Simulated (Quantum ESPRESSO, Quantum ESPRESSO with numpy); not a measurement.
# Band extrema and thermoelectric coefficients of MgO, part 5 of 5

How do electrons and holes move in MgO? Find the band edges, their curvature and the transport coefficients against doping.

Quantum ESPRESSO 7.5; DFT PBEsol, scalar-relativistic, plane waves, PseudoDojo stringent norm-conserving pseudopotentials.

So far, gap on the ground-state mesh (eV): step 2 (a first look on a coarse mesh) 2.93; step 3 (relaxation) 3.15. The relaxed cell has a = 2.909, c = 2.657 Å (conventional setting).

## Step 7: Effective masses

The curvature is taken from levels at small steps around each extremum, in 13 directions and at two step lengths.

The input, bands.in:

```
&control
  verbosity = 'high'
   calculation = 'bands'
   prefix = 'x'
   outdir = './tmp'
   pseudo_dir = './pseudo'
/
&system
  nbnd = 16
   ibrav = 0
   nat = 2
   ntyp = 2
   ecutwfc = 92.0
   occupations = 'fixed'
/
&electrons
  diago_full_acc = .true.
  diago_thr_init = 1.0d-9
   conv_thr = 1.0d-12
   mixing_beta = 0.7
   electron_maxstep = 100
/
ATOMIC_SPECIES
 Mg     24.3050  Mg.upf
 O      15.9990  O.upf
CELL_PARAMETERS angstrom
     2.909391912    0.000000000    0.000000000
    -1.454695956    2.519607305    0.000000000
     0.000000000    0.000000000    2.657496193
ATOMIC_POSITIONS crystal
 Mg     0.000000000   0.000000000   0.000000000
 O      0.333333333   0.666666667   0.500000000
K_POINTS crystal
 159
   0.000000000  0.000000000  0.000000000 1
   0.003704353 -0.001852176  0.000000000 1
   0.000000000  0.003208064  0.000000000 1
   0.000000000  0.000000000  0.003383629 1
   0.002619373  0.000958757  0.000000000 1
   0.002619373 -0.003578130  0.000000000 1
   0.002619373 -0.001309687  0.002392587 1
   0.002619373 -0.001309687 -0.002392587 1
      [... 151 more points cut here ...]
```

Command:

```console
$ OMP_NUM_THREADS=1 mpirun -n 4 pw.x -nk 4 -in bands.in > bands.out
```

The program printed:

```text
[banner, memory and clock lines left out]
Program PWSCF v.7.5

     Atomic positions and unit cell read from directory:
     ./tmp/x.save/

     Message from routine setup:
     using ibrav=0 with symmetry is DISCOURAGED, use correct ibrav instead

     G-vector sticks info

     bravais-lattice index     =            0
     lattice parameter (alat)  =       5.4980  a.u.
     unit-cell volume          =     131.4632 (a.u.)^3
     number of atoms/cell      =            2
     number of atomic types    =            2
     number of electrons       =        16.00
     number of Kohn-Sham states=           16
     kinetic-energy cutoff     =      92.0000  Ry
     charge density cutoff     =     368.0000  Ry
     Exchange-correlation= PBESOL
                           (   1   4  10   8   0   0   0)

     celldm(1)=   5.497954  celldm(2)=   0.000000  celldm(3)=   0.000000
     celldm(4)=   0.000000  celldm(5)=   0.000000  celldm(6)=   0.000000

     crystal axes: (cart. coord. in units of alat)
               a(1) = (   1.000000   0.000000   0.000000 )
               a(2) = (  -0.500000   0.866025   0.000000 )
               a(3) = (   0.000000   0.000000   0.913420 )

     reciprocal axes: (cart. coord. in units 2 pi/alat)
               b(1) = (  1.000000  0.577350 -0.000000 )
               b(2) = (  0.000000  1.154701  0.000000 )
               b(3) = (  0.000000 -0.000000  1.094787 )

     PseudoPot. # 1 for Mg read from file:
     ./pseudo/Mg.upf
     Pseudo is Norm-conserving, Zval = 10.0
     Using radial grid of 1510 points,  4 beta functions with:
                l(1) =   0
                l(2) =   0
                l(3) =   1
                l(4) =   1

     PseudoPot. # 2 for O  read from file:
     ./pseudo/O.upf
     Pseudo is Norm-conserving + core correction, Zval =  6.0
     Using radial grid of  936 points,  5 beta functions with:
                l(1) =   0
                l(2) =   0
                l(3) =   1
                l(4) =   1
                l(5) =   2

     atomic species   valence    mass     pseudopotential
     Mg               10.00    24.30500     Mg( 1.00)
     O                 6.00    15.99900     O ( 1.00)

     12 Sym. Ops. (no inversion) found

   Cartesian axes

     site n.     atom                  positions (alat units)
         1        Mg     tau(   1) = (   0.0000000   0.0000000   0.0000000  )
         2        O      tau(   2) = (  -0.0000000   0.5773503   0.4567099  )

   Crystallographic axes

     site n.     atom                  positions (cryst. coord.)
         1        Mg     tau(   1) = (  0.0000000  0.0000000  0.0000000  )
         2        O      tau(   2) = (  0.3333333  0.6666667  0.5000000  )

     number of k points=   159
                       cart. coord. in units 2pi/alat
        k(    1) = (   0.0000000   0.0000000   0.0000000), wk =   0.0125786
        k(    2) = (   0.0037044   0.0000000   0.0000000), wk =   0.0125786
        k(    3) = (   0.0000000   0.0037044   0.0000000), wk =   0.0125786
        k(    4) = (   0.0000000   0.0000000   0.0037044), wk =   0.0125786
        k(    5) = (   0.0026194   0.0026194   0.0000000), wk =   0.0125786
        k(    6) = (   0.0026194  -0.0026194   0.0000000), wk =   0.0125786
        [...]

                       cryst. coord.
        k(    1) = (   0.0000000   0.0000000   0.0000000), wk =   0.0125786
        k(    2) = (   0.0037044  -0.0018522   0.0000000), wk =   0.0125786
        k(    3) = (   0.0000000   0.0032081   0.0000000), wk =   0.0125786
        k(    4) = (   0.0000000   0.0000000   0.0033836), wk =   0.0125786
        k(    5) = (   0.0026194   0.0009588   0.0000000), wk =   0.0125786
        k(    6) = (   0.0026194  -0.0035781   0.0000000), wk =   0.0125786
        [...]

     Dense  grid:    15607 G-vectors     FFT dimensions: (  36,  36,  32)

     Dynamical RAM for                 wfc:       0.48 MB

     Dynamical RAM for     wfc (w. buffer):       0.48 MB

     Dynamical RAM for           str. fact:       0.48 MB

     Dynamical RAM for           local pot:       0.00 MB

     Dynamical RAM for          nlocal pot:       0.63 MB

     Dynamical RAM for                qrad:       2.20 MB

     Dynamical RAM for          rho,v,vnew:       1.66 MB

     Dynamical RAM for           G-vectors:       1.01 MB

     Dynamical RAM for          h,s,v(r/c):       0.05 MB

     Dynamical RAM for          <psi|beta>:       0.01 MB

     Dynamical RAM for                 psi:       0.96 MB

     Dynamical RAM for                hpsi:       0.96 MB

     Dynamical RAM for      wfcinit/wfcrot:       0.96 MB

     The potential is recalculated from file :
     ./tmp/x.save/charge-density

     Starting wfcs are    9 randomized atomic wfcs +    7 random wfcs

     Band Structure Calculation
     Davidson diagonalization with overlap

     Computing kpt #:     1  of    40 on this pool

     Computing kpt #:     2  of    40 on this pool

     Computing kpt #:     3  of    40 on this pool

     Computing kpt #:     4  of    40 on this pool

     Computing kpt #:     5  of    40 on this pool

     Computing kpt #:     6  of    40 on this pool

     Computing kpt #:     7  of    40 on this pool

     Computing kpt #:     8  of    40 on this pool

     Computing kpt #:     9  of    40 on this pool

     Computing kpt #:    10  of    40 on this pool

     Computing kpt #:    11  of    40 on this pool

     Computing kpt #:    12  of    40 on this pool

     Computing kpt #:    13  of    40 on this pool

     Computing kpt #:    14  of    40 on this pool

     Computing kpt #:    15  of    40 on this pool

     Computing kpt #:    16  of    40 on this pool

[...]
Computing kpt #:    33  of    40 on this pool

     Computing kpt #:    34  of    40 on this pool

     Computing kpt #:    35  of    40 on this pool

     Computing kpt #:    36  of    40 on this pool

     Computing kpt #:    37  of    40 on this pool

     Computing kpt #:    38  of    40 on this pool

     Computing kpt #:    39  of    40 on this pool

     Computing kpt #:    40  of    40 on this pool

     ethr =  1.00E-09,  avg # of iterations = 15.9

     End of band structure calculation

          k = 0.0000 0.0000 0.0000 (  1977 PWs)   bands (ev):

   -64.8389 -31.7905 -31.7905 -31.7253  -9.3973   7.4592   7.4592   7.6483
    11.2184  19.9774  23.8268  23.8268  28.0799  29.2428  31.0132  31.0132

          k = 0.0037 0.0000 0.0000 (  1977 PWs)   bands (ev):

   -64.8389 -31.7905 -31.7905 -31.7253  -9.3972   7.4584   7.4591   7.6484
    11.2192  19.9775  23.8252  23.8271  28.0819  29.2426  31.0131  31.0134

          k = 0.0000 0.0037 0.0000 (  1977 PWs)   bands (ev):

   -64.8389 -31.7905 -31.7905 -31.7253  -9.3972   7.4584   7.4591   7.6484
    11.2192  19.9775  23.8252  23.8271  28.0819  29.2426  31.0131  31.0134

          k = 0.0000 0.0000 0.0037 (  1977 PWs)   bands (ev):

   -64.8389 -31.7905 -31.7905 -31.7253  -9.3972   7.4593   7.4593   7.6473
    11.2192  19.9776  23.8270  23.8270  28.0802  29.2428  31.0125  31.0125

     [... levels at further points cut ...]
          k = 0.0214-0.0214-0.5688 (  1948 PWs)   bands (ev):

   -64.8263 -31.8555 -31.7789 -31.7786  -8.2160   2.5677   7.9470   7.9716
    16.4339  17.2926  25.8337  25.8420  26.6927  26.8375  30.3718  30.4389

     XML data file, pseudopotentials, collected wavefunctions
```

Run time: 8.4 s. Hardware: 4 MPI ranks of Arm Neoverse V1, shared host; peak memory 0.08 GiB; 33 s of CPU time.

This step gave:

```
gap                             : 3.152 eV
least direct gap at the extrema : 3.570 eV
```

Principal masses from central differences at 0.008 and 0.03 1/Å; none where several bands meet, where no mass tensor could be fitted or where the gap at the point is too small for a parabola; 0.04 and 0.08 1/Å away from Γ, extrapolated to zero step, since the plane-wave count jumps with k. Band extrema:

| band | point | k1 | k2 | k3 | valleys in the zone | degeneracy | E - E_VBM (eV) | direct gap there (eV) | m1 (m_e) | m2 (m_e) | m3 (m_e) | DOS mass of one valley (m_e) | conductivity mass (m_e) | non-parabolicity (1/eV) |
| --- | --- | --- | --- | --- | --- | --- | --- | --- | --- | --- | --- | --- | --- | --- |
| conduction | Γ | 0 | 0 | 0 | 1 | 1 | 3.152 | 3.57 | 0.291 | 0.31 | 0.31 | 0.304 | 0.304 | - |
| valence | K | 0.3333 | 0.3333 | 0 | 2 | 1 | 0 | 8.512 | 0.463 | 11.9 | 11.9 | 4.03 | 1.29 | - |
| valence | A | 0 | 0 | -0.5 | 1 | 2 | -0.0866 | 8.518 | - | - | - | - | - | - |

Cartesian directions of the cell. Directional masses, by row:

| band | point | branch from the edge | offset from the edge (eV) | m along 100 (m_e) | m along 010 (m_e) | m along 001 (m_e) | m along 110 (m_e) | m along 101 (m_e) | m along 011 (m_e) | m along 111 (m_e) |
| --- | --- | --- | --- | --- | --- | --- | --- | --- | --- | --- |
| conduction | Γ | 1 | 0 | 0.31 | 0.31 | 0.291 | 0.31 | 0.3 | 0.3 | 0.304 |
| valence | K | 1 | 0 | 11.9 | 11.9 | 0.463 | 11.9 | 0.891 | 0.891 | 1.29 |
| valence | A | 1 | 0 | 2.88 | 2.88 | 3.87 | 2.88 | 3.3 | 3.3 | 3.15 |
| valence | A | 2 | 0 | 0.535 | 0.535 | 3.87 | 0.535 | 0.94 | 0.94 | 0.751 |

The band alignment (eV, zero at the valence-band maximum):

|  | energy (eV) |
| --- | --- |
| conduction Γ | 3.15 |
| valence K | 0.00 |
| valence A | -0.09 |
| valence A | -0.09 |

The refined gap is 3.152 eV, within a few meV of the value on the ground-state mesh.

## Step 8: Transport from the interpolated bands

The bands are interpolated by star functions and summed on a fine mesh. With rigid bands and one relaxation time τ, the Seebeck coefficient is free of τ and the conductivities scale with it.

This step: DFT PBEsol, scalar-relativistic, plane waves, PseudoDojo stringent norm-conserving pseudopotentials (Quantum ESPRESSO with numpy post-processing).

Numbers from this step:

| Item | Value |
| --- | --- |
| hole density-of-states mass at 300 K | 7.33 m_e, all valleys |
| electron density-of-states mass at 300 K | 0.307 m_e, all valleys; rough where light |
| gap used | 3.152 eV |

Rigid bands, constant relaxation time; rows that the mesh does not resolve are left out; y agrees with x. Transport, by row, the first 40 of 45 rows:

| T (K) | doping (cm^-3, + holes) | mu - E_VBM (eV) | S x (uV/K) | S z (uV/K) | sigma/tau x (1/(Ω m s)) | sigma/tau z (1/(Ω m s)) | kappa_e/tau x (W/(m K s)) | kappa_e/tau z (W/(m K s)) | S² sigma/tau x (W/(m K² s)) | S² sigma/tau z (W/(m K² s)) | R_H, B along z (cm³/C) | Lorenz number (1e-8 V²/K²) | conductivity mass (m_e) | minority/majority carriers | mean S with tau ~ 1/DOS (uV/K) |
| --- | --- | --- | --- | --- | --- | --- | --- | --- | --- | --- | --- | --- | --- | --- | --- |
| 300 | -1.00e21 | 4.085 | -10.4 | -11.6 | 5.75e19 | 6.11e19 | 4.14e14 | 4.49e14 | 6.20e9 | 8.15e9 | -0.00623 | 2.42 | 0.48 | 1.20e-69 | -4.2 |
| 300 | -3.00e20 | 3.622 | -22.7 | -22.2 | 2.12e19 | 2.26e19 | 1.53e14 | 1.63e14 | 1.09e10 | 1.11e10 | -0.0208 | 2.4 | 0.39 | 2.30e-61 | -10.1 |
| 300 | -1.00e20 | 3.391 | -44.3 | -44.6 | 7.91e18 | 8.38e18 | 5.55e13 | 5.97e13 | 1.55e10 | 1.67e10 | -0.0624 | 2.35 | 0.349 | 5.40e-57 | -27.7 |
| 300 | -3.00e18 | 3.15 | -251.4 | -250 | 2.62e17 | 2.81e17 | 1.49e12 | 1.60e12 | 1.65e10 | 1.76e10 | -2.08 | 1.9 | 0.315 | 2.00e-51 | -209 |
| 300 | -1.00e18 | 3.117 | -342.4 | -341 | 8.74e16 | 9.41e16 | 4.90e11 | 5.25e11 | 1.02e10 | 1.09e10 | -6.26 | 1.86 | 0.314 | 2.20e-50 | -299 |
| 300 | -1.00e17 | 3.056 | -539.1 | -537.7 | 8.75e15 | 9.42e15 | 4.86e10 | 5.21e10 | 2.54e9 | 2.73e9 | -62.6 | 1.85 | 0.314 | 2.30e-48 | -495.2 |
| 300 | 1.00e17 | 0.2201 | 967.2 | 956 | 2.11e14 | 6.20e15 | 1.46e9 | 3.21e10 | 1.98e8 | 5.66e9 | 98.3 | 1.76 | 1.28 | 2.30e-48 | 909.7 |
| 300 | 1.00e18 | 0.1606 | 768.8 | 757.6 | 2.11e15 | 6.20e16 | 1.46e10 | 3.21e11 | 1.25e9 | 3.56e10 | 9.84 | 1.76 | 1.28 | 2.30e-50 | 711.3 |
| 300 | 3.00e18 | 0.1321 | 674.1 | 662.9 | 6.34e15 | 1.86e17 | 4.37e10 | 9.64e11 | 2.88e9 | 8.17e10 | 3.28 | 1.76 | 1.28 | 2.60e-51 | 616.7 |
| 300 | 1.00e19 | 0.1009 | 570.6 | 559.3 | 2.11e16 | 6.20e17 | 1.46e11 | 3.21e12 | 6.88e9 | 1.94e11 | 0.987 | 1.77 | 1.28 | 2.30e-52 | 513.2 |
| 300 | 3.00e19 | 0.0721 | 476.4 | 464.9 | 6.34e16 | 1.86e18 | 4.38e11 | 9.64e12 | 1.44e10 | 4.02e11 | 0.331 | 1.77 | 1.28 | 2.60e-53 | 419.3 |
| 300 | 1.00e20 | 0.0398 | 374.3 | 362.1 | 2.11e17 | 6.20e18 | 1.47e12 | 3.22e13 | 2.96e10 | 8.13e11 | 0.102 | 1.77 | 1.28 | 2.20e-54 | 318 |
| 300 | 3.00e20 | 0.0082 | 284.4 | 269.9 | 6.34e17 | 1.86e19 | 4.47e12 | 9.71e13 | 5.13e10 | 1.35e12 | 0.0368 | 1.78 | 1.28 | 2.10e-55 | 229.9 |
| 300 | 1.00e21 | -0.0341 | 195.4 | 172.9 | 2.14e18 | 6.20e19 | 1.56e13 | 3.31e14 | 8.18e10 | 1.85e12 | 0.0146 | 1.82 | 1.28 | 1.30e-56 | 144.6 |
| 600 | -1.00e21 | 4.081 | -22.7 | -23.1 | 5.70e19 | 6.10e19 | 8.26e14 | 8.86e14 | 2.93e10 | 3.26e10 | -0.00627 | 2.42 | 0.483 | 7.60e-35 | -7.4 |
| 600 | -3.00e20 | 3.617 | -45.1 | -45.2 | 2.10e19 | 2.24e19 | 2.96e14 | 3.15e14 | 4.28e10 | 4.58e10 | -0.0209 | 2.35 | 0.394 | 2.00e-30 | -21.7 |
| 600 | -1.00e20 | 3.381 | -85.7 | -85.7 | 7.78e18 | 8.28e18 | 1.02e14 | 1.09e14 | 5.71e10 | 6.08e10 | -0.0626 | 2.19 | 0.355 | 5.70e-28 | -52.7 |
| 600 | -3.00e19 | 3.238 | -157.5 | -157.4 | 2.46e18 | 2.62e18 | 2.95e13 | 3.15e13 | 6.10e10 | 6.49e10 | -0.208 | 2 | 0.336 | 3.10e-26 | -114.4 |
| 600 | -1.00e19 | 3.155 | -240.3 | -239.9 | 8.36e17 | 8.91e17 | 9.53e12 | 1.02e13 | 4.83e10 | 5.13e10 | -0.625 | 1.9 | 0.33 | 4.60e-25 | -193.1 |
| 600 | -3.00e18 | 3.083 | -339.5 | -338.9 | 2.52e17 | 2.70e17 | 2.82e12 | 3.02e12 | 2.91e10 | 3.10e10 | -2.08 | 1.86 | 0.327 | 6.10e-24 | -290.6 |
| 600 | -1.00e18 | 3.023 | -432.9 | -432.2 | 8.43e16 | 9.01e16 | 9.34e11 | 1.00e12 | 1.58e10 | 1.68e10 | -6.25 | 1.85 | 0.327 | 5.80e-23 | -383.5 |
| 600 | -1.00e17 | 2.903 | -630.7 | -630 | 8.44e15 | 9.02e15 | 9.32e10 | 9.98e10 | 3.36e9 | 3.58e9 | -62.5 | 1.84 | 0.326 | 6.00e-21 | -581.1 |
| 600 | 1.00e17 | 0.4953 | 1078 | 1030 | 2.60e14 | 5.94e15 | 3.56e9 | 5.47e10 | 3.02e8 | 6.30e9 | 284 | 1.59 | 1.31 | 6.00e-21 | 1003 |
| 600 | 1.00e18 | 0.3763 | 879.7 | 831.5 | 2.60e15 | 5.94e16 | 3.56e10 | 5.47e11 | 2.01e9 | 4.11e10 | 28.4 | 1.59 | 1.31 | 6.00e-23 | 804.7 |
| 600 | 3.00e18 | 0.3195 | 785.1 | 736.8 | 7.79e15 | 1.78e17 | 1.07e11 | 1.64e12 | 4.80e9 | 9.67e10 | 9.47 | 1.59 | 1.31 | 6.70e-24 | 710 |
| 600 | 1.00e19 | 0.2571 | 681.4 | 633.1 | 2.60e16 | 5.94e17 | 3.56e11 | 5.47e12 | 1.21e10 | 2.38e11 | 2.84 | 1.59 | 1.31 | 6.00e-25 | 606.3 |
| 600 | 3.00e19 | 0.2001 | 586.8 | 538.4 | 7.80e16 | 1.78e18 | 1.07e12 | 1.64e13 | 2.69e10 | 5.16e11 | 0.95 | 1.6 | 1.31 | 6.60e-26 | 511.8 |
| 600 | 1.00e20 | 0.137 | 483.5 | 434.9 | 2.61e17 | 5.93e18 | 3.57e12 | 5.48e13 | 6.10e10 | 1.12e12 | 0.287 | 1.6 | 1.31 | 5.90e-27 | 408.7 |
| 600 | 3.00e20 | 0.0777 | 389.9 | 340.7 | 7.90e17 | 1.78e19 | 1.08e13 | 1.65e14 | 1.20e11 | 2.06e12 | 0.0973 | 1.61 | 1.31 | 6.20e-28 | 315.8 |
| 600 | 1.00e21 | 0.0069 | 289.5 | 238.7 | 2.72e18 | 5.87e19 | 3.68e13 | 5.62e14 | 2.28e11 | 3.35e12 | 0.0309 | 1.65 | 1.32 | 4.70e-29 | 217.4 |
| 900 | -3.00e20 | 3.607 | -66.9 | -67.1 | 2.08e19 | 2.21e19 | 4.22e14 | 4.50e14 | 9.30e10 | 9.95e10 | -0.0209 | 2.26 | 0.398 | 5.50e-20 | -34.3 |
| 900 | -1.00e20 | 3.364 | -121 | -121 | 7.62e18 | 8.11e18 | 1.42e14 | 1.51e14 | 1.12e11 | 1.19e11 | -0.0627 | 2.07 | 0.362 | 3.80e-18 | -79.3 |
| 900 | -3.00e19 | 3.203 | -204.2 | -204.1 | 2.39e18 | 2.54e18 | 4.14e13 | 4.42e13 | 9.97e10 | 1.06e11 | -0.209 | 1.93 | 0.346 | 1.00e-16 | -155.6 |
| 900 | -1.00e19 | 3.097 | -291.9 | -291.8 | 8.09e17 | 8.61e17 | 1.36e13 | 1.45e13 | 6.89e10 | 7.33e10 | -0.626 | 1.87 | 0.341 | 1.20e-15 | -240.8 |
| 900 | -3.00e18 | 2.996 | -393.1 | -392.9 | 2.44e17 | 2.60e17 | 4.04e12 | 4.32e12 | 3.77e10 | 4.01e10 | -2.09 | 1.84 | 0.339 | 1.50e-14 | -341 |
| 900 | -1.00e18 | 2.908 | -487 | -486.8 | 8.14e16 | 8.68e16 | 1.35e12 | 1.44e12 | 1.93e10 | 2.06e10 | -6.27 | 1.84 | 0.339 | 1.30e-13 | -434.7 |
| 900 | -1.00e17 | 2.729 | -685.1 | -684.9 | 8.15e15 | 8.69e15 | 1.34e11 | 1.44e11 | 3.83e9 | 4.07e9 | -62.7 | 1.83 | 0.338 | 1.40e-11 | -632.6 |
| 900 | 1.00e17 | 0.7884 | 1130 | 1070 | 3.18e14 | 5.63e15 | 6.21e9 | 7.34e10 | 4.06e8 | 6.44e9 | 335 | 1.52 | 1.35 | 1.40e-11 | 1051 |
| 900 | 1.00e18 | 0.6098 | 931.7 | 871.5 | 3.18e15 | 5.63e16 | 6.21e10 | 7.34e11 | 2.76e9 | 4.27e10 | 33.5 | 1.52 | 1.35 | 1.40e-13 | 852.4 |
| 900 | 3.00e18 | 0.5246 | 837 | 776.9 | 9.55e15 | 1.69e17 | 1.86e11 | 2.20e12 | 6.69e9 | 1.02e11 | 11.2 | 1.52 | 1.35 | 1.50e-14 | 757.8 |

Mean of the diagonal. Table of Seebeck coefficient by p-type doping:

| p-type doping (cm^-3) | 300 K (μV/K) | 600 K (μV/K) | 900 K (μV/K) |
| --- | --- | --- | --- |
| 1.0e17 | 963 | 1062 | 1110 |
| 1.0e18 | 765 | 864 | 912 |
| 3.0e18 | 670 | 769 | 817 |
| 1.0e19 | 567 | 665 | 713 |
| 3.0e19 | 473 | 571 | 619 |
| 1.0e20 | 370 | 467 | 515 |
| 3.0e20 | 280 | 374 | 420 |
| 1.0e21 | 188 | 272 | 318 |

Density of states against energy, zero at the valence-band maximum; read off at these points:

| energy (eV) | density of states (states/eV/cell) |
| --- | --- |
| -1.4 | 1.61 |
| -1.2 | 1.73 |
| -1.0 | 2.15 |
| -0.8 | 1.69 |
| -0.6 | 1.53 |
| -0.4 | 1.25 |
| -0.2 | 1.07 |
| 0.0 | 0.164 |
| 0.2 | 0 |
| 0.4 | 0 |
| 0.6 | 0 |
| 0.8 | 0 |
| 1.0 | 0 |
| 1.2 | 0 |
| 1.4 | 0 |
| 1.6 | 0 |
| 1.8 | 0 |
| 2.0 | 0 |
| 2.2 | 0 |
| 2.4 | 0 |
| 2.6 | 0 |
| 2.8 | 0 |
| 3.0 | 0 |
| 3.2 | 0.00450 |
| 3.4 | 0.0125 |
| 3.6 | 0.0215 |
| 3.8 | 0.0265 |
| 4.0 | 0.0325 |
| 4.2 | 0.041 |
| 4.4 | 0.0515 |
| 4.6 | 0.0645 |

Settings: bands on 18×18×16 points, 2111 star functions (5 a point), sums on 105×105×96; no shift of the gap.

The thermal density-of-states mass of electrons, 0.31 mₑ, agrees with 0.30 mₑ from the curvature and the valley count.

## Step 9: What came out

| Property | Result |
| --- | --- |
| gap | 3.152 eV, indirect |
| valence-band maximum | K |
| conduction-band minimum | Γ |
| electron masses (mₑ) | 0.291, 0.31, 0.31 |
| hole masses (mₑ) | 0.463, 11.9, 11.9 |
| hole valleys | 2 |
| Seebeck coefficient at 300 K, p-type 1e19 cm⁻³ (x, y, z) | 571, 571, 559 µV/K |

What this shows: MgO has an indirect gap of 3.15 eV at this level, from K to Γ, with conductivity masses of 0.30 mₑ (from the curvature) for electrons and 1.3 mₑ for holes. The conduction valley is nearly isotropic. At 1e20 cm⁻³ and 300 K the power factor over τ is larger for holes, by a factor of 18; equal relaxation times are assumed, which favours heavy bands. Between 1e17 and 1e18 cm⁻³ the Seebeck coefficient of holes falls by 198 µV/K, the (k/e) ln 10 = 198 µV/K a decade of a non-degenerate gas. Semilocal functionals usually give gaps that are too small, and light masses that are too light along with them.

[Launcher and loader lines and one remark on files are left out of these logs.]

[Logs are printed without paths, hosts, clocks, repeated set-up lines and the standing remarks that a program may print on its own settings, such as how far it seeks lower states.]

[Hosts, paths, dates, database ids (printed as entryN), source tags and the programs' standing remarks are cut or masked in the printed files.]
